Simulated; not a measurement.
# Te_S in SrAl2S4 (Cccm), charge 0

How does the lattice of SrAl2S4 (Cccm) respond to Te_S at charge 0, and which states lie at the filling edge? The model is a cell of 56 host atoms with 1 S taken out and 1 Te put in.

Program: an electronic-structure code. Level of theory: plane-wave PAW DFT, PBEsol; relaxation and single points of a defect supercell. Results are calculated unless marked as measured.

## (1) Set-up

The cell holds 56 atoms: 8 Sr, 16 Al, 31 S and 1 Te. Its edges and angles: a = 14.695 Å, b = 11.978 Å, c = 11.937 Å, α = 75.8°, β = 52.2°, γ = 52.0°. It derives from SrAl2S4 (space group Cccm). Nearest the centre at fractional (0.417, 0.417, 0.833): Te54 at 0.00 Å, Al12 at 2.27 Å, Al14 at 2.27 Å, Sr6 at 3.11 Å, Sr8 at 3.11 Å, S48 at 3.44 Å, S49 at 3.45 Å, S52 at 3.45 Å.

Screening for the image-charge correction: ε∞ = (5.15, 4.65, 4.64), ε0 = (9.32, 8.46, 7.92), from a response run on this crystal (DFPT, PBEsol) at that run's own cell.

The cell's shortest repeat is 11.8 Å.

## (2) Relaxation, PBEsol

Each atom starts 0.05 Å or so off its site in a random direction: a symmetric start keeps its symmetry, and would miss off-centre moves and Jahn–Teller distortions. Forces are taken at one point at (¼, ¼, ¼).

Contents of q0.relax/input.yaml:

```yaml
crystal:
  lattice:
    - [0.0, 10.36681709, 10.41477452]
    - [5.91708563, 0.0, 10.41477452]
    - [5.91708563, 10.36681709, 0.0]
  atoms:
    - { symbol: Sr, position: [0.375, 0.875, 0.125] }
    - { symbol: Sr, position: [0.375, 0.875, 0.625] }
    - { symbol: Sr, position: [0.875, 0.375, 0.125] }
    - { symbol: Sr, position: [0.875, 0.375, 0.625] }
    - { symbol: Sr, position: [0.125, 0.625, 0.375] }
    - { symbol: Sr, position: [0.125, 0.625, 0.875] }
    - { symbol: Sr, position: [0.625, 0.125, 0.375] }
    - { symbol: Sr, position: [0.625, 0.125, 0.875] }
    - { symbol: Al, position: [0.11860939, 0.88139061, 0.11981368] }
    - { symbol: Al, position: [0.11860939, 0.88139061, 0.61981368] }
    - { symbol: Al, position: [0.61860939, 0.38139061, 0.11981368] }
    - { symbol: Al, position: [0.61860939, 0.38139061, 0.61981368] }
    - { symbol: Al, position: [0.38139061, 0.61860939, 0.38018632] }
    - { symbol: Al, position: [0.38139061, 0.61860939, 0.88018632] }
    - { symbol: Al, position: [0.88139061, 0.11860939, 0.38018632] }
    - { symbol: Al, position: [0.88139061, 0.11860939, 0.88018632] }
    - { symbol: Al, position: [0.36981368, 0.13018632, 0.36860939] }
    - { symbol: Al, position: [0.36981368, 0.13018632, 0.86860939] }
    - { symbol: Al, position: [0.86981368, 0.63018632, 0.36860939] }
    - { symbol: Al, position: [0.86981368, 0.63018632, 0.86860939] }
    - { symbol: Al, position: [0.13018632, 0.36981368, 0.13139061] }
    - { symbol: Al, position: [0.13018632, 0.36981368, 0.63139061] }
    - { symbol: Al, position: [0.63018632, 0.86981368, 0.13139061] }
    - { symbol: Al, position: [0.63018632, 0.86981368, 0.63139061] }
    - { symbol: S, position: [0.32363615, 0.67636385, 0.09106717] }
    - { symbol: S, position: [0.32363615, 0.67636385, 0.59106717] }
    - { symbol: S, position: [0.82363615, 0.17636385, 0.09106717] }
    - { symbol: S, position: [0.82363615, 0.17636385, 0.59106717] }
    - { symbol: S, position: [0.17636385, 0.82363615, 0.40893283] }
    - { symbol: S, position: [0.17636385, 0.82363615, 0.90893283] }
    - { symbol: S, position: [0.67636385, 0.32363615, 0.40893283] }
    - { symbol: S, position: [0.67636385, 0.32363615, 0.90893283] }
    - { symbol: S, position: [0.34106717, 0.15893283, 0.07363615] }
    - { symbol: S, position: [0.34106717, 0.15893283, 0.57363615] }
    - { symbol: S, position: [0.84106717, 0.65893283, 0.07363615] }
    - { symbol: S, position: [0.84106717, 0.65893283, 0.57363615] }
    - { symbol: S, position: [0.15893283, 0.34106717, 0.42636385] }
    - { symbol: S, position: [0.15893283, 0.34106717, 0.92636385] }
    - { symbol: S, position: [0.65893283, 0.84106717, 0.42636385] }
    - { symbol: S, position: [0.65893283, 0.84106717, 0.92636385] }
    - { symbol: S, position: [0.41743096, 0.91743096, 0.33256904] }
    - { symbol: S, position: [0.41743096, 0.91743096, 0.83256904] }
    - { symbol: S, position: [0.91743096, 0.41743096, 0.33256904] }
    - { symbol: S, position: [0.91743096, 0.41743096, 0.83256904] }
    - { symbol: S, position: [0.08256904, 0.08256904, 0.16743096] }
    - { symbol: S, position: [0.08256904, 0.08256904, 0.66743096] }
    - { symbol: S, position: [0.58256904, 0.58256904, 0.16743096] }
    - { symbol: S, position: [0.58256904, 0.58256904, 0.66743096] }
    - { symbol: S, position: [0.08256904, 0.58256904, 0.16743096] }
    - { symbol: S, position: [0.08256904, 0.58256904, 0.66743096] }
    - { symbol: S, position: [0.58256904, 0.08256904, 0.16743096] }
    - { symbol: S, position: [0.58256904, 0.08256904, 0.66743096] }
    - { symbol: S, position: [0.41743096, 0.41743096, 0.33256904] }
    - { symbol: Te, position: [0.41743096, 0.41743096, 0.83256904] }
    - { symbol: S, position: [0.91743096, 0.91743096, 0.33256904] }
    - { symbol: S, position: [0.91743096, 0.91743096, 0.83256904] }
  host:
    repeats: [1, 1, 1]
    atoms:
      - { symbol: Sr, position: [0.375, 0.875, 0.125] }
      - { symbol: Sr, position: [0.375, 0.875, 0.625] }
      # ... 54 more atoms of the perfect host
basis:
  ecutwfc: 420
  xc_grid: 2
hamiltonian:
  xc: pbesol
kpoints:
  mp_grid: { grid: [1, 1, 1], shift: [0.25, 0.25, 0.25] }
scf:
  occupations: { method: fixed }
  max_iter: 60
output:
  forces: true
  charged_corrections:
    epsilon: [5.15, 4.65, 4.64]
    static_epsilon: [9.32, 8.46, 7.92]
    defect_position: [0.417431, 0.417431, 0.832569]
relax:
  f_tol: 0.02
  max_steps: 80
  random_displacement: { amplitude: 0.05, seed: 7835 }
checkpoint:
  write: "../q0.relax.run"
  compress: false
  write_wavefunctions: true
  write_every: 100000
```

Launch:

```console
$ dft run input.yaml --threads 4 --pin off --max-ram 7536MiB --backend cpu --events-out ev --progress --plain --runs-dir out
```

Numbers of over 12 decimals in the logs are rounded to 6 here.

What it wrote:

```text
[... repeated set-up lines and file paths are left out, and long positions are rounded to six places ...]
Engine: dft, aarch64-unknown-linux-gnu
Pseudopotentials: kind: paw
Pseudopotential: Sr, paw, valence charge 10, recommended cutoff 420 eV (normal), Sr.paw
Pseudopotential: Al, paw, valence charge 3, recommended cutoff 420 eV (normal), Al.paw
Pseudopotential: S, paw, valence charge 6, recommended cutoff 420 eV (normal), S.paw
Pseudopotential: Te, paw, valence charge 16, recommended cutoff 420 eV (normal), Te.paw
Functional definition: PBEsol
  exchange = pbesol_x
  correlation = pbesol_c
Crystal: 56 atoms, lattice volume = 1277.713 Å³
Basis set: ecut = 420 eV, 24919 PW (Γ), exchange–correlation on 200×162×160 points (8 copies of the dense FFT grid, shifted against one another)
Bands: 221, of which v1, the nominal top of the filled ones, is band 165 counted from 1 (164 counted from 0)
Symmetry: 1 space group operations
k-points: 1
Non-local potential: Sr, projectors of the file, l = 0: 3, l = 1: 2, l = 2: 2
Non-local potential: Al, projectors of the file, l = 0: 2, l = 1: 2, l = 2: 1
Non-local potential: S, projectors of the file, l = 0: 2, l = 1: 2, l = 2: 2
Non-local potential: Te, projectors of the file, l = 0: 2, l = 1: 2, l = 2: 2, l = 3: 2
PAW form: soft (Blöchl's): semilocal exchange-correlation on the pseudo side does not see the compensation charge
PAW frozen core: Sr, regenerated for the run's functional, and the local potential with it (the file was generated under x = pbe(κ = 0.804, μ = 0.219515), c = pbe(β = 0.066725))
PAW frozen core: Al, regenerated for the run's functional, and the local potential with it (the file was generated under x = pbe(κ = 0.804, μ = 0.219515), c = pbe(β = 0.066725))
PAW frozen core: S, regenerated for the run's functional, and the local potential with it (the file was generated under x = pbe(κ = 0.804, μ = 0.219515), c = pbe(β = 0.066725))
PAW frozen core: Te, regenerated for the run's functional, and the local potential with it (the file was generated under x = pbe(κ = 0.804, μ = 0.219515), c = pbe(β = 0.066725))
PAW one-centre angular grid: Sr, 110 points (default); XC on 64 Gauss nodes
PAW one-centre angular grid: Al, 110 points (default); XC on 64 Gauss nodes
PAW one-centre angular grid: S, 110 points (default); XC on 64 Gauss nodes
PAW one-centre angular grid: Te, 590 points (default); XC on 64 Gauss nodes
Initial density: superposition of atomic densities (neutral atoms: chi_scale 0, normalization atom), corrected by the library's trained network
Initial wavefunctions: pseudopotential atomic-orbital guess
Functional: x = pbesol(κ = 0.804, μ = 0.123457), c = pbesol(β = 0.046)
SCF iter   1: F=—  HF=-70742.812649 eV  |F-HF|=—  |Δ(HF+E_count)|=         —  Δρ=3.58e-3  dr2=2.58e-1  ethr=1.77e-3  ⟨swp⟩=9.0  Hψ=766  notcnv=0  defer=53
preconditioner: auto → Resta (q_TF=auto, 2.177 Å⁻¹)  ε∞=3.5  [insulator: Δε(μ)=3.747 eV  Ē_g=11.557 eV  n_scr=192 (ndim 8)  ℏωp=18.1 eV  f_vac=0.036  ε∞_Penn≈3.5]
SCF iter   2: F=—  HF=-70742.756482 eV  |F-HF|=—  |Δ(HF+E_count)|=   5.62e-2  Δρ=1.52e-3  dr2=4.27e-2  ethr=7.81e-5  ⟨swp⟩=3.0  Hψ=354  notcnv=0  defer=54
SCF iter   3: F=—  HF=-70742.751024 eV  |F-HF|=—  |Δ(HF+E_count)|=   5.46e-3  Δρ=3.70e-4  dr2=1.62e-3  ethr=1.30e-5  ⟨swp⟩=4.0  Hψ=304  notcnv=0  defer=54
SCF iter   4: F=—  HF=-70742.752523 eV  |F-HF|=—  |Δ(HF+E_count)|=   1.50e-3  Δρ=6.91e-5  dr2=8.90e-5  ethr=4.90e-7  ⟨swp⟩=2.0  Hψ=324  notcnv=0  defer=54
SCF iter   5: F=—  HF=-70742.752553 eV  |F-HF|=—  |Δ(HF+E_count)|=   3.02e-5  Δρ=2.07e-5  dr2=1.00e-5  ethr=2.70e-8  ⟨swp⟩=2.0  Hψ=335  notcnv=0  defer=54
SCF iter   6: F=-70742.752560 eV  HF=-70742.752559 eV  |F-HF|=1.56e-6  |Δ(HF+E_count)|=   5.53e-6  Δρ=6.46e-6  dr2=1.04e-6  ethr=3.03e-9  ⟨swp⟩=5.0  Hψ=745  notcnv=0
SCF 1 converged in 6 iterations: F = -70742.752560 eV  dr2 = 1.04e-6
  greatest PAW one-centre occupation: 0.999 electrons in one spin orbital (limit 2), on the Te atom at site 53 (counted from 0), in its partial waves of l = 2
relax step   1: F+E_penalty+E_count = -70742.75256029 eV  Δ(F+E_penalty+E_count) = +0.000e0 eV  max|allowed force component| = 7.040e0 eV/Å  Δτ_max = 0.0000 Å  (6 SCF iters, dr2 threshold 1.00e-5 eV, accepted)
[... the SCF cycles and remarks between the steps are left out from here to the last step ...]
relax step   2: F+E_penalty+E_count = -70744.46978445 eV  Δ(F+E_penalty+E_count) = -1.717e0 eV  max|allowed force component| = 1.037e0 eV/Å  Δτ_max = 0.1950 Å  (5 SCF iters, dr2 threshold 1.00e-4 eV, accepted)
relax step   3: F+E_penalty+E_count = -70744.70874514 eV  Δ(F+E_penalty+E_count) = -2.390e-1 eV  max|allowed force component| = 2.136e-1 eV/Å  Δτ_max = 0.1525 Å  (5 SCF iters, dr2 threshold 6.73e-5 eV, accepted)
relax step   4: F+E_penalty+E_count = -70744.75087677 eV  Δ(F+E_penalty+E_count) = -4.213e-2 eV  max|allowed force component| = 2.015e-1 eV/Å  Δτ_max = 0.1250 Å  (6 SCF iters, dr2 threshold 2.85e-6 eV, accepted)
relax step   5: F+E_penalty+E_count = -70744.77212245 eV  Δ(F+E_penalty+E_count) = -2.125e-2 eV  max|allowed force component| = 2.269e-2 eV/Å  Δτ_max = 0.0492 Å  (5 SCF iters, dr2 threshold 2.54e-6 eV, accepted)
SCF iter   1: F=—  HF=-70744.771684 eV  |F-HF|=—  |Δ(HF+E_count)|=         —  Δρ=2.11e-4  dr2=6.14e-4  ethr=1.54e-6  ⟨swp⟩=6.0  Hψ=414  notcnv=0  defer=54
SCF iter   2: F=—  HF=-70744.771599 eV  |F-HF|=—  |Δ(HF+E_count)|=   8.43e-5  Δρ=1.13e-4  dr2=1.57e-4  ethr=1.86e-7  ⟨swp⟩=3.0  Hψ=382  notcnv=0  defer=54
SCF iter   3: F=—  HF=-70744.771555 eV  |F-HF|=—  |Δ(HF+E_count)|=   4.46e-5  Δρ=1.83e-5  dr2=4.42e-6  ethr=4.74e-8  ⟨swp⟩=2.0  Hψ=322  notcnv=0  defer=54
SCF iter   4: F=—  HF=-70744.772554 eV  |F-HF|=—  |Δ(HF+E_count)|=   9.99e-4  Δρ=4.49e-6  dr2=3.77e-7  ethr=1.34e-9  ⟨swp⟩=2.0  Hψ=335  notcnv=0  defer=51
SCF iter   5: F=-70744.772554 eV  HF=-70744.772554 eV  |F-HF|=4.89e-8  |Δ(HF+E_count)|=   2.57e-7  Δρ=1.44e-6  dr2=5.68e-8  ethr=3.03e-11  ⟨swp⟩=5.0  Hψ=753  notcnv=0
SCF 6 converged in 5 iterations: F = -70744.772554 eV  dr2 = 5.68e-8
relax step   6: F+E_penalty+E_count = -70744.77255405 eV  Δ(F+E_penalty+E_count) = -4.316e-4 eV  max|allowed force component| = 9.163e-3 eV/Å  Δτ_max = 0.0064 Å  (5 SCF iters, accepted)
NSCF: frozen V_eff on 1 k-points
the band table was solved once a step of the walk had ended and its energy, with any forces and stress, was formed, with the checks that follow a solve (1217 applications of the Hamiltonian). They found nothing against the state; [...]
SCF converged after 5 iterations
Free energy (F): -70744.772554 eV
Harris-Foulkes:  -70744.772554 eV  (|F-HF|=4.89e-8)
Internal energy: -70744.772554 eV  (E = F + TS)
E sigma→0 (E₀):  -70744.772554 eV
Fermi energy:    4.803505 eV
--- Per-component energies (eV) ---
  E_band       = -1221.809915
  E_kinetic    = 5864.055468
  E_local      = -11899.756518  (includes V_loc(G=0)·N_el)
  E_nonlocal   = 2367.484794
  E_hartree    = 3989.330908
  E_xc         = -5131.700463
  E_vxc        = -4603.752766  (∫ρ·V_xc dr)
  E_paw        = -51128.720617  (= ΣΔE_a)
  E_vpaw       = -928.503107  (= ΣTr[D̂ρ^β])
  E_aug_tail   = -0.000194  (compensation charges beyond the density's cutoff)
  E_ewald      = -14809.142181
  E_core_change = 3.676247  (= ΣΔE_core)
  E_smearing   = -0.000000  (= −TS)
  E_closure    = -0.000000  (closes the sum)
  Σ components = -70744.772554   (vs F -70744.772554, Δ=0.00e0)
--- Forces (eV/Å), atoms counted from 1 ---
  atom   1  Sr     0.00091313    -0.00176574     0.00001175
  atom   2  Sr     0.00085128    -0.00113537    -0.00098420
  [... 3 atoms left out ...]
  atom   6  Sr    -0.00013016     0.00634788     0.00291916
  [... 1 atom left out ...]
  atom   8  Sr     0.00060971    -0.00331976    -0.00086375
  [... 3 atoms left out ...]
  atom  12  Al     0.00214179    -0.00110743    -0.00260123
  [... 1 atom left out ...]
  atom  14  Al    -0.00529999    -0.00198839    -0.00331486
  [... 13 atoms left out ...]
  atom  28  S      0.00034957    -0.00081048     0.00066518
  [... 1 atom left out ...]
  atom  30  S      0.00322552    -0.00076390     0.00153042
  [... 17 atoms left out ...]
  atom  48  S      0.00885547     0.00129824     0.00401161
  atom  49  S      0.00237459     0.00108797    -0.00195670
  [... 2 atoms left out ...]
  atom  52  S      0.00158522    -0.00070523    -0.00225562
  [... 1 atom left out ...]
  atom  54  Te     0.00039642     0.00124064     0.00319466
  [... 2 atoms left out ...]
  max |Σ_I F_I| component: 5.14e-5 eV/Å
--- Band table (eV) ---
  k-point 0: bands = ["-29.9279", "-29.9141", "-29.8439", "-29.8430", [... 213 left out ...] "10.8024", "10.8946", "10.9439", "10.9923"]
--- Relaxed structure (6 steps of the walk, 6 accepted, 0 SCFs on fresh bases) ---
  F+E_penalty+E_count = -70744.77255405 eV   max|allowed force component| = 9.163e-3 eV/Å
  atoms:
    - { symbol: Sr, position: [0.372296, 0.876905, 0.127977] }
    - { symbol: Sr, position: [0.374686, 0.876987, 0.623913] }
    [... 3 atoms left out ...]
    - { symbol: Sr, position: [0.108419, 0.638249, 0.882320] }
    [... 1 atom left out ...]
    - { symbol: Sr, position: [0.639059, 0.107686, 0.870815] }
    [... 3 atoms left out ...]
    - { symbol: Al, position: [0.631093, 0.380075, 0.609491] }
    [... 1 atom left out ...]
    - { symbol: Al, position: [0.381150, 0.631182, 0.879008] }
    [... 13 atoms left out ...]
    - { symbol: S, position: [0.831948, 0.173403, 0.585780] }
    [... 1 atom left out ...]
    - { symbol: S, position: [0.174294, 0.831399, 0.908518] }
    [... 17 atoms left out ...]
    - { symbol: S, position: [0.586321, 0.585054, 0.663450] }
    - { symbol: S, position: [0.077494, 0.584006, 0.170498] }
    [... 2 atoms left out ...]
    - { symbol: S, position: [0.585136, 0.076700, 0.667738] }
    [... 1 atom left out ...]
    - { symbol: Te, position: [0.407174, 0.407586, 0.843992] }
    [... 2 atoms left out ...]
```

The job ended after 70 s (4 threads of Arm Neoverse V1, shared host; peak memory 2 GiB).

Step by step:

| step | energy less that of the first step (eV) | largest force component (eV/Å) |
| --- | --- | --- |
| 1 | 0.0000 | 7.0402 |
| 2 | -1.7172 | 1.0374 |
| 3 | -1.9562 | 0.2136 |
| 4 | -1.9983 | 0.2015 |
| 5 | -2.0196 | 0.0227 |
| 6 | -2.0200 | 0.0092 |

The atoms that moved most (Å, from the sites as typed, ahead of the random displacement, the mean shift of all atoms taken out):

| atom | dx | dy | dz | length |
| --- | --- | --- | --- | --- |
| Te54 | 0.010 | 0.010 | -0.208 | 0.209 |
| Sr8 | -0.127 | 0.100 | -0.033 | 0.165 |
| Sr6 | 0.122 | -0.098 | -0.034 | 0.160 |
| Al14 | 0.068 | -0.017 | 0.129 | 0.147 |
| Al12 | -0.069 | 0.020 | 0.117 | 0.137 |
| S28 | -0.049 | 0.029 | 0.057 | 0.080 |
| S30 | 0.044 | -0.028 | 0.060 | 0.079 |
| S48 | -0.009 | -0.004 | 0.066 | 0.067 |

The largest force component ends at 0.0092 eV/Å, within the tolerance of 0.02 eV/Å. The energy fell by 2.02 eV, counted from the randomly displaced start.

Neighbours of Te54 at the end:

| atom | distance (Å) |
| --- | --- |
| Al14 | 2.566 |
| Al12 | 2.569 |
| Sr8 | 3.210 |
| Sr6 | 3.213 |
| S49 | 3.377 |
| S52 | 3.397 |
| Al21 | 3.618 |
| Al18 | 3.620 |

(Continued in part 2 of 2.)

[Logs are printed without paths, hosts, clocks, repeated set-up lines and the standing remarks that a program may print on its own settings, such as how far it seeks lower states.]

[Hosts, paths, dates, database ids (printed as entryN), source tags and the programs' standing remarks are cut or masked in the printed files.]

[A defect's name tells the site on which it was built; relaxed atoms can leave that site.]

[For some hosts the program warned that the k-mesh of the response run may be too coarse for force constants and the static dielectric constant; such warnings are not shown here.]
